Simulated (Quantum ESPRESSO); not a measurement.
# Angle-resolved view of monolayer ZrBrN, part 4 of 7

Wanted: the bands by layer, the work function or ionisation potential, and valence spectra of monolayer ZrBrN.

Quantum ESPRESSO 7.5; DFT, PBEsol, plane waves, ultrasoft GBRV pseudopotentials, scalar-relativistic.

So far, gap on the k-mesh (eV): step 2 (the crystal that the slab is cut from) 1.60.

## (6) Projected DOS and spectra

projwfc.x splits the states by atom and shell, which the spectra need, since each shell has its own cross section.

projwfc.in

```
&projwfc
  prefix = 'pes'
  outdir = './tmp'
  filpdos = 'pes'
  ngauss = 0
  degauss = 0.00882
  DeltaE = 0.05
  Emin = -28.92
  Emax = 13.08
/
```

The run is started by

```bash
$ OMP_NUM_THREADS=1 mpirun -n 4 projwfc.x -in projwfc.in > projwfc.out
```

What it wrote:

```text
[banner, memory and clock lines left out]
Program PROJWFC v.7.5 starts

          URL

     ./tmp/pes.save/

     IMPORTANT: XC functional enforced from input :
     Exchange-correlation= PBESOL
                           (   1   4  10   8   0   0   0)
     Any further DFT definition will be discarded
     Please, verify this is what you really want

     negative rho (up, down):  1.301E-01 0.000E+00

     Gaussian broadening (read from input): ngauss,degauss=   0    0.008820

     Calling projwave ....
     one sub-group per band group will be used

     linear algebra parallelized on   4 procs

  Problem Sizes
  natomwfc =           42
  nx       =           21
  nbnd     =           32
  nkstot   =           19
  npwx     =         1793
  nkb      =           88

     Atomic states used for projection
     (read from pseudopotential files):

     state #   1: atom   1 (Br ), wfc  1 (l=0 m= 1)
     state #   2: atom   1 (Br ), wfc  2 (l=1 m= 1)
     state #   3: atom   1 (Br ), wfc  2 (l=1 m= 2)
     state #   4: atom   1 (Br ), wfc  2 (l=1 m= 3)
     state #   5: atom   2 (Zr ), wfc  1 (l=0 m= 1)
     state #   6: atom   2 (Zr ), wfc  2 (l=1 m= 1)
     state #   7: atom   2 (Zr ), wfc  2 (l=1 m= 2)
     state #   8: atom   2 (Zr ), wfc  2 (l=1 m= 3)
     state #   9: atom   2 (Zr ), wfc  3 (l=2 m= 1)
     state #  10: atom   2 (Zr ), wfc  3 (l=2 m= 2)
     state #  11: atom   2 (Zr ), wfc  3 (l=2 m= 3)
     state #  12: atom   2 (Zr ), wfc  3 (l=2 m= 4)
     state #  13: atom   2 (Zr ), wfc  3 (l=2 m= 5)
     state #  14: atom   2 (Zr ), wfc  4 (l=0 m= 1)
     state #  15: atom   2 (Zr ), wfc  5 (l=1 m= 1)
     state #  16: atom   2 (Zr ), wfc  5 (l=1 m= 2)
     state #  17: atom   2 (Zr ), wfc  5 (l=1 m= 3)
     state #  18: atom   3 (N  ), wfc  1 (l=0 m= 1)
     state #  19: atom   3 (N  ), wfc  2 (l=1 m= 1)
     state #  20: atom   3 (N  ), wfc  2 (l=1 m= 2)
     state #  21: atom   3 (N  ), wfc  2 (l=1 m= 3)
     state #  22: atom   4 (N  ), wfc  1 (l=0 m= 1)
     state #  23: atom   4 (N  ), wfc  2 (l=1 m= 1)
     state #  24: atom   4 (N  ), wfc  2 (l=1 m= 2)
     state #  25: atom   4 (N  ), wfc  2 (l=1 m= 3)
     state #  26: atom   5 (Zr ), wfc  1 (l=0 m= 1)
     state #  27: atom   5 (Zr ), wfc  2 (l=1 m= 1)
     state #  28: atom   5 (Zr ), wfc  2 (l=1 m= 2)
     state #  29: atom   5 (Zr ), wfc  2 (l=1 m= 3)
     state #  30: atom   5 (Zr ), wfc  3 (l=2 m= 1)
     state #  31: atom   5 (Zr ), wfc  3 (l=2 m= 2)
     state #  32: atom   5 (Zr ), wfc  3 (l=2 m= 3)
     state #  33: atom   5 (Zr ), wfc  3 (l=2 m= 4)
     state #  34: atom   5 (Zr ), wfc  3 (l=2 m= 5)
     state #  35: atom   5 (Zr ), wfc  4 (l=0 m= 1)
     state #  36: atom   5 (Zr ), wfc  5 (l=1 m= 1)
     state #  37: atom   5 (Zr ), wfc  5 (l=1 m= 2)
     state #  38: atom   5 (Zr ), wfc  5 (l=1 m= 3)
     state #  39: atom   6 (Br ), wfc  1 (l=0 m= 1)
     state #  40: atom   6 (Br ), wfc  2 (l=1 m= 1)
     state #  41: atom   6 (Br ), wfc  2 (l=1 m= 2)
     state #  42: atom   6 (Br ), wfc  2 (l=1 m= 3)

 k =   0.0000000000  0.0000000000  0.0000000000
==== e(   1) =   -47.56940 eV ====
     psi = 0.468*[#   5]+0.468*[#  26]+0.014*[#  15]+0.014*[#  36]+0.014*[#  14]
          +0.014*[#  35]+0.002*[#  18]+0.002*[#  22]+0.001*[#   2]+0.001*[#  40]

    |psi|^2 = 1.000
==== e(   2) =   -47.50827 eV ====
     psi = 0.458*[#   5]+0.458*[#  26]+0.026*[#  15]+0.026*[#  36]+0.005*[#  19]
          +0.005*[#  23]+0.005*[#   9]+0.005*[#  30]+0.003*[#  14]+0.003*[#  35]
          +0.002*[#   2]+0.002*[#  40]
    |psi|^2 = 1.000
==== e(   3) =   -26.00567 eV ====
     psi = 0.463*[#   6]+0.463*[#  27]+0.013*[#  19]+0.013*[#  23]+0.011*[#  15]
          +0.011*[#  36]+0.007*[#  18]+0.007*[#  22]+0.002*[#  14]+0.002*[#  35]
          +0.002*[#   2]+0.002*[#  40]+0.001*[#   1]+0.001*[#  39]
    |psi|^2 = 1.000
==== e(   4) =   -25.58791 eV ====
     psi = 0.241*[#   7]+0.241*[#   8]+0.241*[#  28]+0.241*[#  29]+0.005*[#  20]
          +0.005*[#  21]+0.005*[#  24]+0.005*[#  25]+0.004*[#  16]+0.004*[#  17]
          +0.004*[#  37]+0.004*[#  38]
    |psi|^2 = 1.000
==== e(   5) =   -25.58791 eV ====
     psi = 0.241*[#   7]+0.241*[#   8]+0.241*[#  28]+0.241*[#  29]+0.005*[#  20]
          +0.005*[#  21]+0.005*[#  24]+0.005*[#  25]+0.004*[#  16]+0.004*[#  17]
          +0.004*[#  37]+0.004*[#  38]
    |psi|^2 = 1.000
==== e(   6) =   -25.50744 eV ====
     psi = 0.490*[#   6]+0.490*[#  27]+0.006*[#  14]+0.006*[#  35]+0.002*[#   1]
          +0.002*[#  39]+0.001*[#   2]+0.001*[#  40]
    |psi|^2 = 1.000
==== e(   7) =   -25.49544 eV ====
     psi = 0.243*[#   7]+0.243*[#   8]+0.243*[#  28]+0.243*[#  29]+0.005*[#  16]
          +0.005*[#  17]+0.005*[#  37]+0.005*[#  38]+0.002*[#  20]+0.002*[#  21]
          +0.002*[#  24]+0.002*[#  25]
    |psi|^2 = 1.000
==== e(   8) =   -25.49544 eV ====
     psi = 0.243*[#   7]+0.243*[#   8]+0.243*[#  28]+0.243*[#  29]+0.005*[#  16]
          +0.005*[#  17]+0.005*[#  37]+0.005*[#  38]+0.002*[#  20]+0.002*[#  21]
          +0.002*[#  24]+0.002*[#  25]
    |psi|^2 = 1.000
==== e(   9) =   -14.32327 eV ====
     psi = 0.296*[#   1]+0.296*[#  39]+0.137*[#  14]+0.137*[#  35]+0.042*[#  18]
          +0.042*[#  22]+0.018*[#  15]+0.018*[#  36]+0.005*[#   5]+0.005*[#  26]
          +0.001*[#   2]+0.001*[#  40]
    |psi|^2 = 1.000
==== e(  10) =   -14.13809 eV ====
     psi = 0.328*[#   1]+0.328*[#  39]+0.118*[#  15]+0.118*[#  36]+0.037*[#  14]
          +0.037*[#  35]+0.007*[#  18]+0.007*[#  22]+0.004*[#   5]+0.004*[#  26]
          +0.004*[#   6]+0.004*[#  27]
    |psi|^2 = 1.000
==== e(  11) =   -12.61492 eV ====
     psi = 0.233*[#  18]+0.233*[#  22]+0.102*[#  15]+0.102*[#  36]+0.074*[#   1]
          +0.074*[#  39]+0.051*[#  14]+0.051*[#  35]+0.020*[#   6]+0.020*[#  27]
          +0.015*[#   5]+0.015*[#  26]+0.004*[#   9]+0.004*[#  30]
    |psi|^2 = 0.998
==== e(  12) =   -12.26155 eV ====
     psi = 0.338*[#  18]+0.338*[#  22]+0.112*[#   9]+0.112*[#  30]+0.027*[#   1]
          +0.027*[#  39]+0.015*[#  14]+0.015*[#  35]+0.004*[#   5]+0.004*[#  26]
          +0.001*[#   2]+0.001*[#  40]
    |psi|^2 = 0.998
==== e(  13) =    -3.57599 eV ====
     psi = 0.129*[#  20]+0.129*[#  21]+0.129*[#  24]+0.129*[#  25]+0.081*[#  12]
          +0.081*[#  13]+0.081*[#  33]+0.081*[#  34]+0.025*[#  10]+0.025*[#  11]
          +0.025*[#  31]+0.025*[#  32]+0.010*[#   3]+0.010*[#   4]+0.010*[#  41]
          +0.010*[#  42]+0.002*[#   7]+0.002*[#   8]+0.002*[#  28]+0.002*[#  29]
          +0.002*[#  16]+0.002*[#  17]+0.002*[#  37]+0.002*[#  38]
    |psi|^2 = 0.999
==== e(  14) =    -3.57599 eV ====
     psi = 0.129*[#  20]+0.129*[#  21]+0.129*[#  24]+0.129*[#  25]+0.081*[#  12]
[...]
+0.012*[#  41]+0.012*[#  42]
[...]
+0.001*[#  27]
[...]
+0.010*[#  14]+0.010*[#  35]+0.003*[#   5]+0.003*[#  26]
[...]
+0.013*[#  24]+0.013*[#  25]
[...]
+0.013*[#  24]+0.013*[#  25]
[...]
+0.001*[#  32]
[...]
+0.001*[#  32]
[...]
+0.001*[#  27]
[...]
+0.002*[#  41]+0.002*[#  42]
[...]
+0.002*[#  41]+0.002*[#  42]
[...]
+0.004*[#  26]+0.003*[#   6]+0.003*[#  27]
[...]
+0.002*[#  34]
[...]
+0.002*[#  34]
[...]
+0.008*[#  19]+0.008*[#  23]
[...]
+0.012*[#   2]+0.012*[#  40]+0.002*[#  19]+0.002*[#  23]
[...]
+0.003*[#  14]+0.003*[#  35]+0.002*[#   2]+0.002*[#  40]
[...]
k =   0.0000000000  0.0962250449  0.0000000000
[...]
+0.002*[#  18]+0.002*[#  22]
[...]
+0.002*[#  40]
[...]
+0.001*[#  40]
[...]
+0.002*[#  38]+0.001*[#  18]+0.001*[#  22]
[...]
+0.002*[#  25]
[...]
+0.002*[#  37]+0.002*[#  38]+0.001*[#   1]+0.001*[#  39]
[...]
+0.001*[#  40]
[...]
+0.003*[#  38]
[...]
+0.002*[#   8]+0.002*[#  26]+0.002*[#  28]+0.002*[#  29]
[...]
+0.002*[#  16]+0.002*[#  17]+0.002*[#  37]+0.002*[#  38]
[...]
+0.002*[#  35]+0.001*[#   5]+0.001*[#  26]
[...]
+0.001*[#   9]+0.001*[#  27]+0.001*[#  30]
[...]
+0.002*[#  26]+0.001*[#   1]+0.001*[#  39]
[...]
+0.005*[#  14]+0.005*[#  35]+0.003*[#   9]+0.003*[#  30]
[...]
+0.001*[#  34]
[...]
+0.001*[#  39]
[...]
+0.002*[#  34]
[...]
k =   0.0000000000  0.1924500898  0.0000000000
[...]
+0.007*[#  15]+0.007*[#  36]+0.003*[#  14]+0.003*[#  35]
[...]
+0.002*[#  36]+0.001*[#   9]+0.001*[#  30]
[...]
+0.001*[#  22]
[...]
+0.002*[#  14]+0.002*[#  35]+0.002*[#  19]+0.002*[#  23]
[...]
+0.021*[#  15]+0.021*[#  36]+0.005*[#   5]+0.005*[#  26]
[...]
+0.001*[#  11]+0.001*[#  31]+0.001*[#  32]
[...]
+0.001*[#   8]+0.001*[#  28]+0.001*[#  29]
[...]
+0.002*[#  26]
[...]
+0.003*[#   7]+0.003*[#   8]+0.003*[#  28]+0.003*[#  29]
[...]
k =   0.0000000000  0.2886751347  0.0000000000
[...]
+0.001*[#  17]+0.001*[#  37]+0.001*[#  38]
[...]
+0.002*[#  26]+0.002*[#   6]+0.002*[#  27]
[...]
+0.004*[#  11]+0.004*[#  31]+0.004*[#  32]
[...]
+0.002*[#  27]+0.001*[#   5]+0.001*[#  26]
[...]
+0.002*[#  35]+0.001*[#   1]+0.001*[#  39]
[...]
+0.003*[#  35]+0.002*[#   6]+0.002*[#  27]
[...]
k =   0.0000000000  0.3849001796  0.0000000000
[...]
+0.002*[#  36]+0.002*[#  19]+0.002*[#  23]
[...]
k =   0.0000000000  0.4811252245  0.0000000000
[...]
k =   0.0000000000 -0.5773502694  0.0000000000
[...]
psi = 0.156*[#   9]+0.156*[#  30]+0.064*[#  18]+0.064*[#  22
[... cut ...]
]
[...]
+0.001*[#  29]+0.001*[#  39]
[...]
+0.002*[#  35]
[...]
+0.001*[#   1]+0.001*[#  39]
[...]
+0.002*[#  41]+0.002*[#  42]+0.001*[#   5]+0.001*[#  26]
[...]
+0.002*[#  15]+0.002*[#  36]
[...]
+0.001*[#  26]
[...]
+0.001*[#  37]+0.001*[#  38]
[...]
k =   0.1666666667  0.3849001796  0.0000000000
[...]
+0.003*[#  24]+0.003*[#  25]+0.003*[#  15]+0.003*[#  36]
[...]
+0.003*[#  38]
[...]
+0.001*[#  35]+0.001*[#  40]+0.001*[#  37]+0.001*[#  38]
[...]
+0.001*[#  38]+0.001*[#   2]+0.001*[#  40]
[...]
+0.001*[#  38]+0.001*[#  15]+0.001*[#  36]
[...]
+0.004*[#  16]+0.004*[#  17]+0.004*[#  37]+0.004*[#  38]
[...]
+0.002*[#  16]+0.002*[#  17]+0.002*[#  37]+0.002*[#  38]
[...]
+0.001*[#  29]+0.001*[#   9]+0.001*[#  30]
[...]
+0.002*[#  13]+0.002*[#  33]+0.002*[#  34]
[...]
+0.002*[#  35]
[...]
+0.001*[#  22]+0.001*[#  28]+0.001*[#  29]
[...]
+0.001*[#   9]+0.001*[#  30]
[...]
+0.002*[#   8]+0.002*[#  28]+0.002*[#  29]
[...]
+0.002*[#  22]
[...]
+0.001*[#  28]+0.001*[#  29]
[...]
+0.002*[#  38]
[...]
+0.001*[#  28]+0.001*[#  29]
[...]
+0.001*[#  29]
[...]
+0.005*[#  33]+0.005*[#  34]+0.002*[#   1]+0.002*[#  39]
    |psi|^2 = 0.996
==== e(  22) =    -0.93966 eV ====
     psi = 0.093*[#  20]+0.093*[#  21]+0.093*[#  24]+0.093*[#  25]+0.074*[#  19]
[...]
+0.001*[#  28]+0.001*[#  29]
    |psi|^2 = 0.996
==== e(  23) =    -0.90487 eV ====
     psi = 0.128*[#   3]+0.128*[#   4]+0.128*[#  41]+0.128*[#  42]+0.062*[#  20]
[...]
+0.003*[#  38]+0.001*[#   6]+0.001*[#  27]
    |psi|^2 = 0.993
==== e(  24) =    -0.17749 eV ====
     psi = 0.175*[#  19]+0.175*[#  23]+0.058*[#   3]+0.058*[#   4]+0.058*[#  41]
[...]
+0.001*[#  16]+0.001*[#  17]+0.001*[#  37]+0.001*[#  38]
    |psi|^2 = 0.994
==== e(  25) =     3.32722 eV ====
     psi = 0.124*[#  12]+0.124*[#  13]+0.124*[#  33]+0.124*[#  34]+0.073*[#  10]
[...]
+0.001*[#  30]
    |psi|^2 = 0.988
==== e(  26) =     4.05961 eV ====
     psi = 0.102*[#  12]+0.102*[#  13]+0.102*[#  33]+0.102*[#  34]+0.079*[#  10]
[...]
|psi|^2 = 0.981
==== e(  27) =     4.43837 eV ====
     psi = 0.113*[#  10]+0.113*[#  11]+0.113*[#  31]+0.113*[#  32]+0.042*[#  12]
[...]
+0.029*[#  24]+0.029*[#  25]+0.015*[#   3]+0.015*[#   4]+0.015*[#  41]
          +0.015*[#  42]+0.015*[#  16]+0.015*[#  17]+0.015*[#  37]+0.015*[#  38]
          +0.013*[#   2]+0.013*[#  40]+0.013*[#   9]+0.013*[#  30]+0.010*[#  19]
          +0.010*[#  23]+0.008*[#  14]+0.008*[#  35]+0.005*[#   1]+0.005*[#  39]
          +0.002*[#  15]+0.002*[#  36]+0.001*[#  18]+0.001*[#  22]
    |psi|^2 = 0.966
==== e(  28) =     4.67489 eV ====
     psi = 0.197*[#  10]+0.197*[#  11]+0.197*[#  31]+0.197*[#  32]+0.017*[#   2]
          +0.017*[#  40]+0.013*[#  12]+0.013*[#  13]+0.013*[#  33]+0.013*[#  34]
          +0.010*[#   1]+0.010*[#  39]+0.009*[#   3]+0.009*[#   4]+0.009*[#  41]
          +0.009*[#  42]+0.005*[#  19]+0.005*[#  23]+0.005*[#  15]+0.005*[#  36]
          +0.004*[#  20]+0.004*[#  21]+0.004*[#  24]+0.004*[#  25]+0.002*[#  16]
          +0.002*[#  17]+0.002*[#  37]+0.002*[#  38]
    |psi|^2 = 0.975
==== e(  29) =     5.29742 eV ====
     psi = 0.119*[#  10]+0.119*[#  11]+0.119*[#  31]+0.119*[#  32]+0.050*[#   2]
          +0
```

The job ended after 1.4 s (4 MPI ranks of AMD EPYC 9R45, shared host; 5 s of CPU time).

This step gave:

```yaml
zero_of_energy: valence-band maximum
gap_from_the_dos_mesh: 1.643 eV
share_of_occupied_states_in_no_projected_shell: 0.002 of the occupied states in the window
```

The DOS has structure finer than the step of the table below, so its rows give means over 1 eV, whole bins alone (the curve runs from -28.4 to 5.21 eV). Peaks (eV: height): total -26.5: 14.2, -26.1: 26.5, -14.1: 8.66, -3.8: 9.14; Br 4p -3.8: 2.9, -3.4: 2.91, -3.0: 3.16, -1.8: 4.93; N 2p -3.7: 3.04, -1.9: 2.12, -1.3: 2.27, -0.7: 2.52; Zr 4d 2.9: 3.61, 3.9: 4.2, 4.4: 3.84, 5.0: 3.81; N 2s -12.4: 4.58.

Table of DOS by E, zero at the valence-band maximum; means over each step; 7 of 9 lines; values in states/eV/cell:

```
E (eV)    total    Br 4p     N 2p    Zr 4d     N 2s   Zr 5p    Zr 5s
   -27     1.86  0.00552   0.0176  0.00971   0.0573  0.0287  0.00874
   -26     10.1   0.0267    0.195   0.0310   0.0565   0.120   0.0250
   -25        0        0        0        0        0       0        0
   -24        0        0        0        0        0       0        0
   -23        0        0        0        0        0       0        0
   -22        0        0        0        0        0       0        0
   -21        0        0        0        0        0       0        0
   -20        0        0        0        0        0       0        0
   -19        0        0        0        0        0       0        0
   -18        0        0        0        0        0       0        0
   -17        0        0        0        0        0       0        0
   -16        0        0        0        0        0       0        0
   -15    0.502  0.00106   5.9e-4  0.00317   0.0190  0.0795   0.0680
   -14     3.50  0.00467  0.00296    0.138   0.0208   0.388   0.0866
   -13     1.96  0.00194  0.00432    0.236     1.14   0.347    0.141
   -12     2.04   6.4e-4  0.00277    0.379     1.32   0.294   0.0313
   -11        0        0        0        0        0       0        0
   -10        0        0        0        0        0       0        0
    -9        0        0        0        0        0       0        0
    -8        0        0        0        0        0       0        0
    -7        0        0        0        0        0       0        0
    -6        0        0   6.5e-6   5.2e-6        0       0   1.8e-6
    -5     1.36    0.300    0.523    0.367  0.00269  0.0399    0.110
    -4     5.82     1.78     1.97     1.47   0.0242   0.391    0.114
    -3     5.28     2.24     1.49     1.14   0.0346   0.185    0.123
    -2     5.85     3.36     1.45    0.757   0.0211   0.164   0.0469
    -1     4.89     2.28     1.90    0.532  0.00603   0.112   0.0251
     0    0.795    0.249    0.450   0.0691   5.4e-4  0.0143  0.00497
     1  0.00235   2.1e-4   2.6e-4  0.00180        0  3.4e-5   4.2e-7
     2    0.510   0.0221   0.0724    0.390   8.6e-5  0.0114  0.00758
     3     3.00    0.135    0.241     2.41   0.0239  0.0785   0.0365
     4     4.39    0.321    0.343     3.34   0.0419   0.133   0.0459
```

Sums over each group's atoms; a table of it gives point samples, which can step over narrow peaks. Table of DOS of the group by E, zero at the valence-band maximum; 7 of 16 lines; values in states/eV:

```csv
E (eV),layer 1: Br 4p,other layers: Br 4p,layer 2: N 2p,layer 3: N 2p,layer 2: Zr 4d,layer 3: Zr 4d,layer 2: N 2s
-28,0,0,0,0,0,0,0
-26,0.0205,0.0205,0.140,0.140,0.0176,0.0176,0.00479
-24,0,0,0,0,0,0,0
-22,0,0,0,0,0,0,0
-20,0,0,0,0,0,0,0
-18,0,0,0,0,0,0,0
-16,0,0,0,0,0,0,0
-14,0.00325,0.00325,0.00195,0.00195,0.142,0.142,0.0110
-12,2.0e-5,2.0e-5,1.6e-4,1.6e-4,0.0472,0.0472,0.158
-10,0,0,0,0,0,0,0
-8,0,0,0,0,0,0,0
-6,0,0,0,0,0,0,0
-4,0.989,0.989,1.02,1.02,0.807,0.807,0.0138
-2,1.92,1.92,0.885,0.885,0.466,0.466,0.0158
0,0.102,0.102,0.175,0.175,0.0246,0.0246,5.6e-5
2,0.0119,0.0119,0.0293,0.0293,0.171,0.171,3.9e-5
4,0.169,0.169,0.197,0.197,1.81,1.81,0.0182
```

Simulated valence spectra by photon energy, shown to 13 eV, since a deeper line would dwarf them at some energies; the 100 % can be that line's tail at the edge; this run's widths, added to any smearing of the DOS itself: Gaussian 0.6 eV, Lorentzian 0.2 eV plus 0.03 an eV of depth. Intensity against binding energy, zero at the valence-band maximum; values in % of the maximum within 13 eV:

| binding energy (eV) | 21.2 eV | 40.8 eV | 1486.7 eV | 5950 eV | 9251.7 eV |
| --- | --- | --- | --- | --- | --- |
| -1 | 1.94 | 2.10 | 2.00 | 2.07 | 2.14 |
| 0 | 15.6 | 18.7 | 12.3 | 12.1 | 12.2 |
| 1 | 69.5 | 71.4 | 65.4 | 64.5 | 64.2 |
| 2 | 87.9 | 78.4 | 94.3 | 94.3 | 94.6 |
| 3 | 82.9 | 78.6 | 79.2 | 75.7 | 76.8 |
| 4 | 82.1 | 83.7 | 68.6 | 61.6 | 62.1 |
| 5 | 22.6 | 24.4 | 17.9 | 16.5 | 17.3 |
| 6 | 2.99 | 3.27 | 3.08 | 3.20 | 3.44 |
| 7 | 1.23 | 1.49 | 1.79 | 2.12 | 2.38 |
| 8 | 0.720 | 1.04 | 1.56 | 2.02 | 2.37 |
| 9 | 0.479 | 0.937 | 1.70 | 2.34 | 2.81 |
| 10 | 0.344 | 1.12 | 2.29 | 3.19 | 3.91 |
| 11 | 0.260 | 2.22 | 4.43 | 5.66 | 6.91 |
| 12 | - | 15.2 | 24.5 | 22.7 | 25.5 |

Maxima picked by a test of local sharpness, so broad peaks and shoulders can be missing; peaks within 0.45 eV of a curve's cut are left out. Valence peaks, by row:

| photon energy (eV) | binding energy (eV) | height (% of the maximum within 13 eV) | main shell | its share (%) |
| --- | --- | --- | --- | --- |
| 21.2 | 3.56 | 100 | Zr 4d | 36.61 |
| 21.2 | 1.76 | 94.05 | Br 4p | 57.24 |
| 40.8 | 26.21 | 129.1 | Zr 4p | 96.96 |
| 40.8 | 14.06 | 9.351 | Br 4s | 56.59 |
| 40.8 | 12.46 | 25.29 | N 2s | 66.04 |
| 40.8 | 3.61 | 100 | N 2p | 54.14 |
| 40.8 | 1.66 | 85.24 | N 2p | 51.08 |
| 1487 | 26.21 | 375.2 | Zr 4p | 99.42 |
| 1487 | 14.11 | 81.51 | Br 4s | 92.43 |
| 1487 | 12.56 | 41.86 | N 2s | 61.47 |
| 1487 | 3.46 | 87.22 | Br 4p | 65.91 |
| 1487 | 1.76 | 100 | Br 4p | 84.5 |
| 5950 | 26.21 | 514.1 | Zr 4p | 99.56 |
| 5950 | 14.16 | 186 | Br 4s | 96.84 |
| 5950 | 3.41 | 80.46 | Br 4p | 78.03 |
| 5950 | 1.76 | 100 | Br 4p | 91.82 |
| 9252 | 26.21 | 549.1 | Zr 4p | 99.53 |
| 9252 | 14.16 | 258.3 | Br 4s | 97.5 |
| 9252 | 3.36 | 81.28 | Br 4p | 77.7 |
| 9252 | 1.76 | 100 | Br 4p | 92.07 |

The intensity has structure finer than the step of the table below, so its rows give means over 2 eV, whole bins alone (the curve runs from -28.4 to 1.41 eV). Peaks (eV: height): Br K-beta valence -2.1: 100.0; Br K-beta valence, E along x -1.9: 98.9; Br K-beta valence, E along y -1.9: 98.9; Br K-beta valence, E along z -2.4: 104; Br L3-N1 -14.2: 99.9.

Shapes are the site's partial DOS without matrix elements, which overweights lines from ligand s bands. Intensity against emission energy less the core level's binding energy, zero at the valence-band maximum; means over each step; 7 of 10 lines; values in % of the unpolarised maximum:

```csv
emission energy less the core level's binding energy (eV),Br K-beta valence,"Br K-beta valence, E along x","Br K-beta valence, E along y","Br K-beta valence, E along z",Br L3-N1,Zr L-beta2,N K
-26,0.780,0.751,0.751,0.837,0.682,1.34,3.54
-24,0.694,0.681,0.681,0.720,0.777,0.804,0.443
-22,0.721,0.712,0.712,0.739,1.17,0.767,0.123
-20,0.858,0.848,0.848,0.877,2.11,1.02,0.0808
-18,1.08,1.07,1.07,1.11,5.03,1.64,0.0762
-16,1.44,1.42,1.42,1.49,24.4,3.89,0.0966
-14,2.02,1.98,1.98,2.10,79.2,12.9,0.211
-12,2.91,2.85,2.85,3.01,18.9,18.4,0.281
-10,4.68,4.60,4.60,4.85,4.46,6.87,0.268
-8,9.07,8.88,8.88,9.44,2.06,7.57,0.579
-6,24.3,23.7,23.7,25.6,1.75,24.8,6.20
-4,68.6,65.9,65.9,74.0,3.83,85.0,73.3
-2,95.4,94.9,94.9,96.2,2.68,71.4,71.7
0,50.6,54.1,54.1,43.6,0.808,26.6,34.8
```

(Part 4 of 7 ends here.)

[Logs are printed without paths, hosts, clocks, repeated set-up lines and the standing remarks that a program may print on its own settings, such as how far it seeks lower states.]

[Hosts, paths, dates, database ids (printed as entryN), source tags and the programs' standing remarks are cut or masked in the printed files.]

[Maps of the electrostatic potential energy from the unnamed code leave out the sawtooth potential of an applied field or a dipole correction, so their vacuum need not be flat; work functions include it.]
